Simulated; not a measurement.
# Bands by layer and vacuum level of monolayer H-MoS2, part 2 of 3

Wanted: the bands by layer, the work function or ionisation potential, and valence spectra of monolayer H-MoS2.

From the literature, measured:
- Band energy, valence band maximum at K above that at Gamma: 0.16 eV (scanning tunnelling spectroscopy; monolayer grown on HOPG; 77 K; Difference of STS thresholds assigned to K and Gamma; monolayer on graphite). “Determination of band alignment in the single-layer MoS2/WSe2 heterojunction”, 2015, pmc:4518320.
- Spin–orbit splitting, valence band splitting at K: 144 meV (ARPES, EDC fit, hv=31 eV; MBE-grown epitaxial monolayer islands on graphene/Ir(111); 20 K; From a fit to the energy distribution curve at K; supported on graphene/Ir(111)). “Narrow photoluminescence peak of epitaxial MoS2 on graphene/Ir(111)”, 2018, arxiv:1809.01886.
- Spin–orbit splitting, valence band splitting at K: 150 meV (ARPES (earlier work); monolayer MoS2; rounded literature value quoted for comparison). Quoted in “Electronic Structure, Surface Doping, and Optical Response in Epitaxial WSe2 Thin Films”, 2016, arxiv:1603.06308.

DFT, PBEsol, plane-wave PAW, default files, scalar-relativistic (the session's first sound run).

So far, gap on the k-mesh (eV): step 2 (the crystal that the slab is cut from) 0.841.

### Step 4. Layer-resolved bands, DOS and potential

The main run: bands along the zone's path, the projected DOS and the planar potential.

input.yaml reads:

```yaml
crystal:
  lattice:
    - [3.1690000002, 0.0, 0.0]
    - [-1.5845000001, 2.7444345048, 0.0]
    - [0.0, 0.0, 18.130296]
  atoms:
    - { symbol: S, position: [0.6666666667, 0.3333333333, 0.5852697185] }
    - { symbol: Mo, position: [0.3333333333, 0.6666666667, 0.5] }
    - { symbol: S, position: [0.6666666667, 0.3333333333, 0.4147302815] }
kpoints:
  mp_grid: { grid: [12, 12, 1] }
scf:
  occupations: { method: fermi_dirac, width: 0.02 }
  n_extra_bands: 8
hamiltonian:
  xc: pbesol
  pseudopotentials: { kind: paw }
output:
  forces: true
  write_potential: true
  volumetric_format: []
  efg: { contact_densities: true }
  dos:
    projected: true
    de: 0.05
    e_range: [-30, 12]
    method: { smearing: { sigma: 0.12, scheme: gaussian } }
  eigenstates:
    kpoints:
      - [0.33333333, 0.33333333, 0.0]
      - [0.31666667, 0.31666667, 0.0]
      - [0.3, 0.3, 0.0]
      - [0.28333333, 0.28333333, 0.0]
      - [0.26666667, 0.26666667, 0.0]
      - [0.25, 0.25, 0.0]
      # [... 40 more points ...]
      - [0.36666667, 0.26666667, 0.0]
      - [0.35, 0.3, 0.0]
    e_range: [-8.0, 6.0]
    unfold:
      supercell_matrix: [[1, 0, 0], [0, 1, 0], [0, 0, 1]]
      layers:
        axis: 3
        edges: [0.194105, 0.436048, 0.466906, 0.533094, 0.563952, 0.805895]
```

Command:

```console
dft run input.yaml --threads 4 --pin off --max-ram 10240MiB --backend cpu --events-out ev --progress --plain --runs-dir out
```

Numbers of over 12 decimals in the logs are rounded to 6 here.

The program printed:

```text
[...]
Crystal: 3 atoms, lattice volume = 157.681 Å³
Basis set: ecut = 420 eV, 3061 PW (Γ), exchange–correlation on 48×48×250 points (8 copies of the dense FFT grid, shifted against one another)
Bands: 21, of which v1, the nominal top of the filled ones, is band 13 counted from 1 (12 counted from 0)
Symmetry: 12 space group operations
[...]
k-points: 19 of 144 (time reversal used)
[...]
SCF iter   1: F=—  HF=-6670.131985 eV  |F-HF|=—  |Δ(HF+E_count)|=         —  Δρ=4.26e-3  dr2=3.52e-2  ethr=1.77e-3  ⟨swp⟩=9.3  Hψ=2692  notcnv=0
[...]
SCF iter   8: F=-6670.134527 eV  HF=-6670.134527 eV  |F-HF|=2.41e-9  |Δ(HF+E_count)|=   1.70e-8  Δρ=6.36e-7  dr2=5.91e-10  ethr=3.86e-11  ⟨swp⟩=10.0  Hψ=2633  notcnv=0
SCF 1 converged in 8 iterations: F = -6670.134527 eV  dr2 = 5.91e-10
[...]
SCF converged after 8 iterations
an eigenvalue changed by more than its tolerance at an iteration that met the thresholds in force, so the SCF went on 1 time: the last check found none over its tolerance
Free energy (F): -6670.134527 eV
[...]
Internal energy: -6670.134527 eV  (E = F + TS)
E sigma→0 (E₀):  -6670.134527 eV
Fermi energy:    0.337323 eV
[...]
--- Forces (eV/Å), atoms counted from 1 ---
  atom   1  S      0.00000000     0.00000000     0.05186810
  atom   2  Mo     0.00000000     0.00000000    -0.00000000
  atom   3  S      0.00000000     0.00000000    -0.05186810
  max |Σ_I F_I| component: 9.71e-17 eV/Å
[...]
atom   1  S  V_zz =    -6.070987   η = 0.0000   by run symmetry: allowed
            electrostatic potential = -1625.006155 V   contact ρ = 19703.947040 e/Å³
  atom   2  Mo V_zz =    -7.955452   η = 0.0000   by run symmetry: allowed
            electrostatic potential = -6339.589611 V   contact ρ = 594305.382796 e/Å³
  atom   3  S  V_zz =    -6.070987   η = 0.0000   by run symmetry: allowed
            electrostatic potential = -1625.006155 V   contact ρ = 19703.947040 e/Å³
--- Band table (eV; the first three rows and the last of 19) ---
  k-point 0: bands = [... 9 lower, -2.2539, -2.0576, -2.0576, -0.4752, 2.3079, 2.3079, 2.6156, 2.6156, ... 4 higher]
  k-point 1: bands = [... 9 lower, -2.7996, -2.2244, -1.6663, -0.5294, 2.1669, 2.3250, 2.4927, 2.4959, ... 4 higher]
  k-point 2: bands = [... 9 lower, -2.7869, -2.6169, -1.5500, -0.7753, 1.8703, 2.1085, 2.2071, 2.9277, ... 4 higher]
  k-point 18: bands = [... 9 lower, -4.0836, -3.4016, -2.6162, -0.5388, 1.1558, 2.6057, 3.1449, 4.4912, ... 4 higher]
```

Elapsed: 5.4 s, on 4 threads of Intel Xeon Platinum 8488C (Sapphire Rapids), shared host; peak memory 0.54 GiB.

This step gave:

| Property | Result |
| --- | --- |
| free energy | -6670.1345 eV |
| share of occupied states in no projected shell | 0.0113 of the occupied states in the window |

A(k,E), total over k along the path and E. Zero: valence-band maximum.

Ten even steps from '0' (0.04 eV⁻¹) to '9' (4.68 eV⁻¹), each cell a mean:
```
110000122000000012222333332011
343210001322332321132100013543
223444322589999643311223332112
001343466531113565555433332100
222112221000000011111110001222
100000000000000000000000000001
000000000000000000000000000000
000000000001110000000000000000
221000002222222220000000011222
001222343110000123211233321000
000124322232123333345433300000
012211110125753212454322342100
321012234433233454100111123223
211221023455555522321000001212
235422343321112332112322223442
344444543100000124421111111133
320013210000000001243333322223
321121100000000000012322210023
135432222100000122221011123431
221000000122222100012222222222
000000000000000000000011100000
000000000000000000000000000000
```
Columns: k along the path (Å⁻¹) from 0 to 3.13; rows upwards: E (eV) from -6.89 to 4.05.

A(k,E), top over k along the path and E. Zero: valence-band maximum.

Ten even steps from '0' (0.01 eV⁻¹) to '9' (1.29 eV⁻¹), each cell a mean:
```
000000021000000002211222231000
222100001223332221111000002322
111222212489999632200000000011
000111245531112454432100000000
000001221000000001100000000000
000000000000000000000000000000
000000000000000000000000000000
000000000000000000000000000000
000000001221112210000000000110
000111233100000112100122210000
000134322232123333334433300000
012311100024642101354332353110
321012222322122232100111123233
211221012332223311210000002222
346532232210001221012222223553
344444431000000013321111111133
321013210000000001244322222223
321121000000000000002333210023
135422222100000122221111233431
221000000112222100001222233122
000000000000000000000011100000
000000000000000000000000000000
```
Columns: k along the path (Å⁻¹) from 0 to 3.13; rows upwards: E (eV) from -6.89 to 4.05.

A(k,E), middle over k along the path and E. Zero: valence-band maximum.

Values in eV⁻¹, 12 rows by 16 columns, each cell a mean:
```
0.69 0.39 0.15 0.18 0.31 0.19 0.21 0.17 0.26 0.35 0.43 0.40 0.39 0.48 0.66 0.70
0.36 0.81 1.03 0.85 0.84 1.01 0.92 0.99 0.96 0.82 0.67 0.79 0.93 0.93 0.52 0.34
0.56 0.48 0.44 0.50 0.34 0.11 0.07 0.08 0.18 0.39 0.50 0.52 0.49 0.44 0.55 0.56
0.12 0.06 0.05 0.05 0.05 0.05 0.05 0.05 0.05 0.04 0.05 0.05 0.05 0.05 0.07 0.12
0.61 0.36 0.10 0.09 0.24 0.30 0.30 0.30 0.29 0.12 0.06 0.07 0.11 0.26 0.49 0.61
0.09 0.30 0.55 0.51 0.26 0.19 0.20 0.21 0.18 0.40 0.57 0.58 0.47 0.29 0.15 0.08
0.19 0.15 0.14 0.30 0.41 0.47 0.63 0.54 0.51 0.49 0.33 0.19 0.18 0.25 0.19 0.19
0.13 0.22 0.22 0.22 0.53 0.95 1.01 1.02 0.66 0.32 0.27 0.21 0.16 0.14 0.24 0.14
0.43 0.40 0.44 0.56 0.46 0.19 0.09 0.11 0.36 0.48 0.35 0.33 0.35 0.35 0.33 0.42
0.18 0.16 0.25 0.27 0.16 0.06 0.04 0.05 0.09 0.20 0.19 0.22 0.27 0.24 0.14 0.19
0.20 0.26 0.23 0.18 0.28 0.36 0.36 0.36 0.34 0.26 0.28 0.22 0.16 0.19 0.26 0.20
0.02 0.02 0.02 0.02 0.02 0.04 0.06 0.05 0.03 0.02 0.02 0.04 0.06 0.04 0.02 0.02
```
Columns: k along the path (Å⁻¹) from 0 to 3.13; rows upwards: E (eV) from -6.89 to 4.05.

Peaks of A(k,E) at the labelled points: for each region the eleven nearest the zero at most, each over 6 % of that point's highest, and the highest may be left out; weight and spread sum the levels within three half widths or 0.3 eV, so near peaks share levels. Peaks of the spectral function, the first 40 of 77 rows:

```
point  weight on  E (eV)  A (1/eV)  weight near the peak  rms spread of levels (eV)
    K      total   -5.57     2.236                     1                          0
    K      total   -4.69     2.415                     1                          0
    K      total   -4.19     2.492                     1                          0
    K      total   -3.61     2.432                     1                          0
    K      total   -2.93     2.357                     1                          0
    K      total   -2.15     2.257                     1                          0
    K      total   -0.07     2.175                     1                          0
    K      total    1.63     2.188                     1                          0
    K      total    3.09     2.315                     1                          0
    K      total    3.61      2.32                     1                          0
    K        top   -5.57     0.544                  0.24                          0
    K        top   -4.69     0.775                 0.328                          0
    K        top   -4.19     0.708                 0.282                          0
    K        top   -3.61      0.64                 0.255                          0
    K        top   -2.93     0.901                 0.395                          0
    K        top   -2.15     0.648                 0.285                          0
    K        top   -0.07     0.213                 0.095                          0
    K        top    1.63     0.111                 0.047                          0
    K        top    3.07     0.547                 0.248                          0
    K        top    3.61     0.283                 0.113                          0
    K     middle   -5.57     0.435                 0.197                          0
    K     middle   -4.69     0.222                 0.074                          0
    K     middle   -4.19     0.493                 0.199                          0
    K     middle   -3.61     0.798                 0.355                          0
    K     middle   -2.93     0.154                 0.041                          0
    K     middle   -2.15     0.467                 0.208                          0
    K     middle   -0.07     1.503                 0.699                          0
    K     middle    1.63      1.34                 0.617                          0
    K     middle    3.09     0.894                 0.364                          0
    K     middle    3.61     1.436                 0.641                          0
    Γ      total   -5.75     2.146                     1                          0
    Γ      total   -2.73     4.381                     2                          0
    Γ      total   -1.61     5.158                     3                      0.093
    Γ      total   -0.01     2.212                     1                          0
    Γ      total    2.79      5.12                     4                      0.154
    Γ      total    3.07     5.119                     4                      0.154
    Γ        top   -5.75     0.457                 0.213                          0
    Γ        top   -2.73     0.511                 0.225                          0
    Γ        top   -1.61     1.044                 0.672                      0.098
    Γ        top   -0.01     0.447                 0.201                          0
```

The DOS has structure finer than the step of the table below, so its rows give means over 1 eV, whole bins alone (the curve runs from -16.0 to 6.44 eV). Peaks (eV: height): total -4.0: 5.22, -3.3: 5.70, 2.2: 5.13, 2.5: 5.42; S 3p -5.2: 2.41, -4.0: 3.15, -3.3: 3.57, -1.7: 2.90; Mo 4d -3.3: 1.89, -0.9: 1.94, 2.2: 3.46, 2.5: 3.22; S 3s -12.2: 3.88; Mo 5p* 3.4: 0.184.

* holds the states left over by the projection beside any projected weight of its own. Table of DOS by E, zero at the valence-band maximum; means over each step; values in states/eV/cell:

```
E (eV)    total    S 3p    Mo 4d     S 3s   Mo 5p*    Mo 5s
   -15   3.3e-5       0        0   1.8e-5        0   1.5e-5
   -14    0.366  0.0108  0.00355    0.214  0.00195    0.135
   -13     1.22  0.0455   0.0670    0.947   0.0156    0.146
   -12     2.41  0.0503    0.362     1.94   0.0204   0.0334
   -11        0       0        0        0        0        0
   -10        0       0        0        0        0        0
    -9        0       0        0        0        0        0
    -8        0       0        0        0        0        0
    -7        0       0        0        0        0        0
    -6    0.671   0.418    0.183   0.0214   0.0115   0.0380
    -5     2.35    1.44    0.767   0.0502   0.0410   0.0526
    -4     2.37    1.43    0.655    0.169   0.0482   0.0761
    -3     2.67    1.60    0.977   0.0444   0.0439  0.00967
    -2     2.71    1.83    0.758   0.0658   0.0564  0.00967
    -1     2.52    1.44    0.961   0.0390   0.0580   0.0173
     0    0.697   0.204    0.467  0.00839   0.0148  0.00341
     1  0.00329  4.3e-4  0.00261        0   5.8e-5   1.9e-4
     2     2.46   0.778     1.56   0.0237   0.0774   0.0258
     3     3.29    1.18     1.82   0.0981    0.156   0.0306
     4     1.75   0.791    0.794   0.0699   0.0968   1.7e-4
     5    0.514   0.193    0.244   0.0442   0.0309  0.00176
```

Sums over each group's atoms; a table of it gives point samples, which can step over narrow peaks. DOS of the group against E, zero at the valence-band maximum; values in states/eV:

```
E (eV)  layer 2: Mo 4d  layer 1: S 3p  layer 3: S 3p  layer 1: S 3s  layer 3: S 3s  layer 2: Mo 5s
   -15               0              0              0              0              0               0
   -14         0.00280        0.00601        0.00601          0.137          0.137           0.190
   -13          0.0325         0.0183         0.0183          0.314          0.314           0.151
   -12           0.554         0.0225         0.0225           1.27           1.27          0.0155
   -11               0              0              0              0              0               0
   -10               0              0              0              0              0               0
    -9               0              0              0              0              0               0
    -8               0              0              0              0              0               0
    -7               0              0              0              0              0               0
    -6          0.0675          0.107          0.107        0.00581        0.00581          0.0238
    -5           0.854          0.807          0.807         0.0269         0.0269          0.0429
    -4            1.07           1.18           1.18          0.153          0.153           0.138
    -3           0.927          0.787          0.787         0.0151         0.0151         0.00449
    -2           0.827          0.832          0.832         0.0378         0.0378         0.00327
    -1            1.02          0.874          0.874         0.0187         0.0187          0.0244
     0           0.343         0.0787         0.0787        0.00368        0.00368         0.00136
     1               0              0              0              0              0               0
     2            1.68          0.427          0.427         0.0104         0.0104          0.0304
     3            1.64          0.558          0.558         0.0509         0.0509          0.0233
     4           0.636          0.327          0.327         0.0264         0.0264               0
     5           0.157         0.0523         0.0523         0.0161         0.0161          2.8e-6
     6          0.0123        0.00738        0.00738        0.00923        0.00923          0.0765
```

This run's widths, added to any smearing of the DOS itself: Gaussian 0.15 eV, Lorentzian 0.2 eV plus 0.08 an eV of depth. Table of intensity by binding energy, zero at the valence-band maximum; values in % of the maximum within 13 eV:

```
binding energy (eV)  21.2 eV  150 eV  1486.7 eV  9251.7 eV
                 -1     3.01    2.99       3.38       1.03
                  0     31.3    21.6       31.0       7.10
                  1     79.5    84.6       83.3       20.1
                  2     70.8    84.0       77.1       20.0
                  3     76.6    82.1       81.2       20.3
                  4     67.9    84.3       81.9       29.6
                  5     57.3    65.2       62.9       18.0
                  6     20.6    24.8       24.0       8.22
                  7     4.19    5.66       6.17       2.96
                  8     1.92    3.44       4.42       2.98
                  9     1.14    3.37       5.11       4.28
                 10    0.763    4.99       8.51       7.99
                 11    0.552    12.2       22.2       21.8
                 12        -    47.5       88.1       87.6
                 13        -    34.2       62.7       65.9
                 14        -    13.1       24.1       26.9
                 15        -    4.78       8.67       9.37
```

Maxima picked by a test of local sharpness, so broad peaks and shoulders can be missing; peaks within 0.45 eV of a curve's cut are left out. Valence peaks, by row:

```
photon energy (eV)  binding energy (eV)  height (% of the maximum within 13 eV)  main shell  its share (%)
              21.2                5.188                                   63.45       Mo 4d          70.77
              21.2                3.888                                   71.46       Mo 4d          67.58
              21.2                3.237                                    87.7       Mo 4d          70.57
              21.2                1.788                                    74.1       Mo 4d          61.54
              21.2               0.7375                                     100       Mo 4d          84.87
               150                12.29                                   53.79        S 3s          87.16
               150                5.188                                   70.48        S 3p          72.63
               150                3.888                                   89.01        S 3p          71.82
               150                3.237                                   97.69        S 3p          72.97
               150                1.738                                     100        S 3p          80.23
               150               0.9875                                   85.27        S 3p          72.14
              1487                12.29                                   99.55        S 3s          86.49
              1487                5.188                                   69.08       Mo 4d           59.2
              1487                3.888                                   86.43       Mo 4d          50.85
              1487                3.237                                   94.81       Mo 4d          59.39
              1487                1.788                                   83.22       Mo 4d          49.85
              1487               0.7875                                     100       Mo 4d          75.84
              9252                12.29                                     100        S 3s          95.02
              9252                5.237                                   19.75       Mo 4d          38.77
              9252                3.888                                   31.58        S 3s          42.94
              9252                1.788                                   22.57       Mo 4d          34.44
              9252               0.7875                                   23.23       Mo 4d          61.17
```

From the valence-band maximum. Planar mean, electrostatic potential against z:

```
z (Å)  planar mean, electrostatic potential (eV)
  0.0                                       5.96
  0.5                                       5.96
  1.0                                       5.96
  1.5                                       5.96
  2.0                                       5.96
  2.5                                       5.96
  3.0                                       5.96
  3.5                                       5.96
  4.0                                       5.96
  4.5                                       5.95
  5.0                                       5.94
  5.5                                       5.87
  6.0                                       5.53
  6.5                                       3.86
  7.0                                      -3.15
  7.5                                      -7.69
  8.0                                      -7.00
  8.5                                      -10.4
  9.0                                      -18.3
  9.5                                      -13.1
 10.0                                      -6.48
 10.5                                      -7.89
 11.0                                      -5.18
 11.5                                       2.73
 12.0                                       5.31
 12.5                                       5.82
 13.0                                       5.93
 13.5                                       5.95
 14.0                                       5.96
 14.5                                       5.96
 15.0                                       5.96
 15.5                                       5.96
 16.0                                       5.96
 16.5                                       5.96
 17.0                                       5.96
 17.5                                       5.96
```

(Continued in part 3 of 3.)

[Logs are printed without paths, hosts, clocks, repeated set-up lines and the standing remarks that a program may print on its own settings, such as how far it seeks lower states.]

[Hosts, paths, dates, database ids (printed as entryN), source tags and the programs' standing remarks are cut or masked in the printed files.]

[Maps of the electrostatic potential energy from the program leave out the sawtooth potential of an applied field or a dipole correction, so their vacuum need not be flat; work functions include it.]
